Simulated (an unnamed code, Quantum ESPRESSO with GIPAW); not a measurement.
# 43Ca and 17O NMR of Sr2CaWO6, calculated

Wanted: NMR shieldings and quadrupolar couplings for each site of Sr2CaWO6.

Calculated with Quantum ESPRESSO with GIPAW 8.0dev (patched build); DFT, PBEsol, plane-wave PAW (pslibrary 1.0.0 recipes), scalar-relativistic, GIPAW; a patched development version of the program.

Report form: the programs' logs are mostly left out.

## 1. The structure

The structure is cubic, space group Fm-3m (No. 225). Conventional cell: a = 8.375 Å, b = 8.375 Å, c = 8.375 Å, α = 90.00°, β = 90.00°, γ = 90.00°. Nearest to W lie 6 O at 1.93 Å. Nearest to Sr lie 12 O at 2.97 Å. Nearest to Ca lie 6 O at 2.26 Å. Nearest to O lie 1 W at 1.93 Å and 1 Ca at 2.26 Å and 4 Sr at 2.97 Å. Farther neighbours and most contacts between anions are not listed.

The cell is a computed entry of the Materials Project; it need not be the form that is stable at ambient conditions.

This structure had its atoms relaxed beforehand (DFT, PBEsol, plane-wave PAW, default files (PAW set soft_2), scalar-relativistic, the unnamed code), starting from the database entry, since shieldings follow bond lengths closely.

## 2. Self-consistent run

First the ground state. The response equations take the occupied wavefunctions as exact, so conv_thr is set much tighter than for an energy. No empty states are asked for: the response is solved without them. The mesh has a spacing of 0.22 Å⁻¹ at most. The PAW files were made with ld1.x from the pslibrary 1.0.0 recipes, with GIPAW reconstruction switched on.

Input file scf.in:

```
&control
  calculation = 'scf'
  prefix = 'x'
  outdir = './tmp/'
  pseudo_dir = './'
/
&system
  ibrav = 0
  nat = 10
  ntyp = 4
  ecutwfc = 60
  ecutrho = 480
  nbnd = 40
/
&electrons
  conv_thr = 1.0d-10
  mixing_beta = 0.7
  electron_maxstep = 100
/
ATOMIC_SPECIES
  W 183.840 W.pbesol-spn-kjpaw_psl.1.0.0-gipaw.UPF
  Sr 87.620 Sr.pbesol-spn-kjpaw_psl.1.0.0-gipaw.UPF
  Ca 40.078 Ca.pbesol-spn-kjpaw_psl.1.0.0-gipaw.UPF
  O 15.999 O.pbesol-n-kjpaw_psl.1.0.0-gipaw.UPF
CELL_PARAMETERS angstrom
  0.00000000 4.18760500 4.18760500
  4.18760500 0.00000000 4.18760500
  4.18760500 4.18760500 0.00000000
ATOMIC_POSITIONS crystal
  W 0.00000000 0.00000000 -0.00000000
  Sr 0.25000000 0.25000000 0.25000000
  Sr 0.75000000 0.75000000 0.75000000
  Ca 0.50000000 0.50000000 0.50000000
  O 0.23009546 0.76990454 0.76990454
  O 0.23009546 0.23009546 0.76990454
  O 0.76990454 0.23009546 0.23009546
  O 0.23009546 0.76990454 0.23009546
  O 0.76990454 0.23009546 0.76990454
  O 0.76990454 0.76990454 0.23009546
K_POINTS automatic
  6 6 6 0 0 0
```

Run with:

```
> mpirun -np 4 pw.x -nk 4 -in scf.in > scf.out
```

It converged in 46 cycles to an estimated accuracy of 7e-11 Ry, on 16 irreducible k-points.

## 3. Magnetic response

A uniform field breaks periodicity, so gipaw.x applies it as a wave of small q and takes the limit. It solves for the first-order states, builds the induced current and gets the field at each nucleus by Biot–Savart; the PAW spheres add what the smooth waves miss near the nuclei. pawproj makes the reconstruction use the PAW data sets' own projectors.

Input file nmr.in:

```
&inputgipaw
  job = 'nmr'
  prefix = 'x'
  tmp_dir = './tmp/'
  restart_mode = 'from_scratch'
  verbosity = 'low'
  q_gipaw = 0.01
  spline_ps = .true.
  conv_threshold = 1.0d-14
  use_nmr_macroscopic_shape = .false.
  pawproj(1) = .true.
  pawproj(2) = .true.
  pawproj(3) = .true.
  pawproj(4) = .true.
/
```

Run with:

```
> mpirun -np 4 gipaw.x -in nmr.in > nmr.out
```

The f-sum rule is met to 0.0030 of 85.2 (0.004 %). Converged shieldings require that this miss be small, but a small miss does not prove them. This build smooths some augmentation functions of the files as it reads them, which, it says, moves results; by how much was not measured here.

From the symmetric part of each tensor, with principal values σ11 ≤ σ22 ≤ σ33: σ_iso is their mean, the span is σ33 − σ11 and the skew 3(σ_iso − σ22)/span. (gipaw.x prints an anisotropy in another convention.)

```
site  atom no.  atoms in cell  σ_iso (ppm)  span (ppm)  skew
   W         1              1          571           0     -
  Sr         2              2         3081           0     -
  Ca         4              1          986           0     -
   O         5              6       -156.0       147.5  1.00
```

The macroscopic shape term is switched off. For a spherical sample the valence susceptibility of this run would add about 5 ppm to every site, a rough estimate, since the susceptibility converges slowly and lacks part of the PAW terms. Differences within the crystal don't depend on it, but shieldings of different compounds can't be compared to better than a few ppm without it.

W, Sr and Ca sit on cubic site symmetry, where the tensor must be isotropic. An axis of order three or more runs through O, so two principal values coincide and the skew is ±1. In this run the largest span is that of O (site symmetry 4mm), with principal values -205.2, -205.2 and -57.7 ppm.

## 4. Electric field gradients

17O has a quadrupole moment, which couples to the field gradient and broadens the lines. The gradient is a property of the ground-state density and needs no response; it is taken from a second code that counts the whole PAW charge. C_Q = eQV_zz/h, with Q = -0.02558 barn for 17O.

This step: DFT, PBEsol, plane-wave PAW, default files (PAW set soft_2), scalar-relativistic, field gradients (unnamed code), on the same atoms.

Input file input.yaml:

```yaml
crystal:
  lattice:
    - [0.0, 4.187605, 4.187605]
    - [4.187605, 0.0, 4.187605]
    - [4.187605, 4.187605, 0.0]
  atoms:
    - { symbol: W, position: [0.0, 0.0, 0.0] }
    - { symbol: Sr, position: [0.25, 0.25, 0.25] }
    - { symbol: Sr, position: [0.75, 0.75, 0.75] }
    - { symbol: Ca, position: [0.5, 0.5, 0.5] }
    - { symbol: O, position: [0.2300954592, 0.7699045408, 0.7699045408] }
    - { symbol: O, position: [0.2300954592, 0.2300954592, 0.7699045408] }
    - { symbol: O, position: [0.7699045408, 0.2300954592, 0.2300954592] }
    - { symbol: O, position: [0.2300954592, 0.7699045408, 0.2300954592] }
    - { symbol: O, position: [0.7699045408, 0.2300954592, 0.7699045408] }
    - { symbol: O, position: [0.7699045408, 0.7699045408, 0.2300954592] }
kpoints:
  mp_grid: { grid: [6, 6, 6] }
scf:
  occupations: { method: fixed }
hamiltonian:
  xc: pbesol
output:
  forces: false
  stress: false
  efg: { quadrupole_moments_barn: { Sr: 0.305, Ca: -0.0408, O: -0.02558 } }
```

Run with:

```
> dft run input.yaml --threads 4 --pin off --max-ram 8192MiB --backend cpu --events-out ev --progress --plain --runs-dir out
```

Run time: 1.4 s. Hardware: 4 threads; peak memory 0.6 GiB; 3.9 s of CPU time.

The same from gipaw.x, job efg, which warns that it leaves out the neighbours' augmentation charge. V_zz in 10²¹ V/m²:

```
site  unnamed  gipaw.x  η_Q, first  η_Q, second
   O  -1.077   -2.327        0.00         0.00
```

Among gradients over 0.05 the ratio is farthest from one on O, by 116 %; the first column is used below.

Among nuclei of half-integer spin the second-order effect is largest for 17O on O (spin 5/2, C_Q 0.67 MHz): at 9.4 T it moves the centre of gravity of the MAS line by -0.90 ppm from δ_iso, and by a quarter of that at twice the field, by δ_Q = −(3/40)(C_Q/ν0)²(1 + η²/3)[I(I+1) − 3/4]/[I²(2I−1)²] × 10⁶ ppm with ν0 = 54.3 MHz.

## 5. Sites, surroundings and shifts

A shielding is counted from the bare nucleus and a shift from a reference compound, with the opposite sign. A fitted line does better than one reference, as its slope takes up part of the functional's error.

Shifts follow from reference lines fitted to measured solids with this functional and these files. 43Ca: δ = (1116 − σ) / 1.218, zero at aqueous Ca2+, fitted to 5 measured values, from CaCl2, CaCrO4, Ca(OH)2, CaSO4·2H2O and CaO, with a scatter of 6.0 ppm r.m.s., with σ taken with the shape term of a sphere (5.5 ppm here). Kinds of site that fitted badly were split off after the misses were seen, so the scatter is that of the points kept.

Covalently bonded atoms count as neighbours within 1.18 times the sum of their radii. Otherwise a cation's neighbours lie within 1.2 times its shortest bond (1.3 for large cations, each anion's radius taken off where they differ), and an anion's are the cations that count it.

```
site  atom no.  atoms in cell     surroundings     bonds (Å)  δ_iso (ppm)  C_Q (MHz)   η_Q
   W         1              1              WO6         1.927            -          -     -
  Sr         2              2            SrO12         2.966            -       0.00  0.00
  Ca         4              1             CaO6         2.261          103       0.00  0.00
   O         5              6  bound to WCaSr4  1.93 to 2.97            -       0.67  0.00
```

Simulated spectrum, 43Ca fast MAS, 20 T (57.4 MHz), lines broadened by 3 ppm; rigid lattice, with dipolar and J couplings and satellite transitions left out: a single narrow line at 103 ppm.

Simulated spectrum: 17O static powder, 9.4 T (54.3 MHz), central transition to second order, lines broadened by 3.0 ppm; the axis counts ppm from the isotropic position of O, as −Δσ; rigid lattice, with dipolar and J couplings and satellite transitions left out.

offset (ppm), intensity and a bar:
```
     68.8       0.00 
     63.0       0.00 
     57.3       0.01 
     51.5       0.60 ##################
     49.8       1.00 ##############################
     46.2       0.57 #################
     40.5       0.38 ###########
     34.8       0.30 #########
     29.5       0.26 ########
     23.7       0.23 #######
     18.0       0.21 ######
     12.7       0.20 ######
      7.0       0.19 ######
      1.2       0.18 #####
     -4.5       0.17 #####
     -9.8       0.16 #####
    -15.6       0.15 #####
    -21.3       0.15 #####
    -26.6       0.14 ####
    -32.3       0.14 ####
    -38.1       0.14 ####
    -43.4       0.13 ####
    -49.1       0.13 ####
    -54.8       0.13 ####
    -60.6       0.12 ####
    -65.9       0.12 ####
    -71.6       0.12 ####
    -77.4       0.12 ####
    -82.7       0.12 ####
    -88.4       0.12 ###
    -94.1       0.11 ###
    -99.4       0.03 #
   -105.2       0.00 
   -110.9       0.00 
   -116.2       0.00
```

Most prominent maxima (ppm: height): 49.8: 1.00.

## 6. Results

```
43Ca shift                        : 103 ppm
17O shielding without shape term  : -156.0 ppm
17O size of C_Q                   : 0.67 MHz
87Sr shielding without shape term : 3081 ppm
183W shielding without shape term : 571 ppm
```

What this shows: 43Ca has one site (CaO6), with isotropic shift 103 ppm. No sound run at another cutoff or mesh is at hand, so convergence rests on the f-sum rule and on experience with these files. Spin-orbit coupling is missing, which matters for W and for the light atoms bound to such centres. Semilocal functionals place the empty 3d states of Ca too low, which is known to deshield neighbouring O too much. The scalar-relativistic files are used with non-relativistic response operators, which weighs most on the heavy atoms' own shieldings. In PBE checks against another PAW code, field gradients made this way came out 2 to 6 % larger on O (three silicas and corundum) and 10 % smaller on Al (corundum alone). This build of gipaw.x prints that it is not audited and that its numbers are no references by themselves. It also reports spline_ps as false although the input sets it; why was not traced. Without spin-orbit coupling, gradients at and beside the heavy atoms are unsure. pw.x warned of eigenvalues not converged in some cycles of 1 ground-state run, which then met the threshold.

[Logs are printed without paths, hosts, clocks, repeated set-up lines and the standing remarks that a program may print on its own settings, such as how far it seeks lower states.]

[Hosts, paths, dates, database ids (printed as entryN), source tags and the programs' standing remarks are cut or masked in the printed files.]

[Where no reference line passes its bar on scatter, no shift is given, so a measured shift of this compound may stand uncompared.]
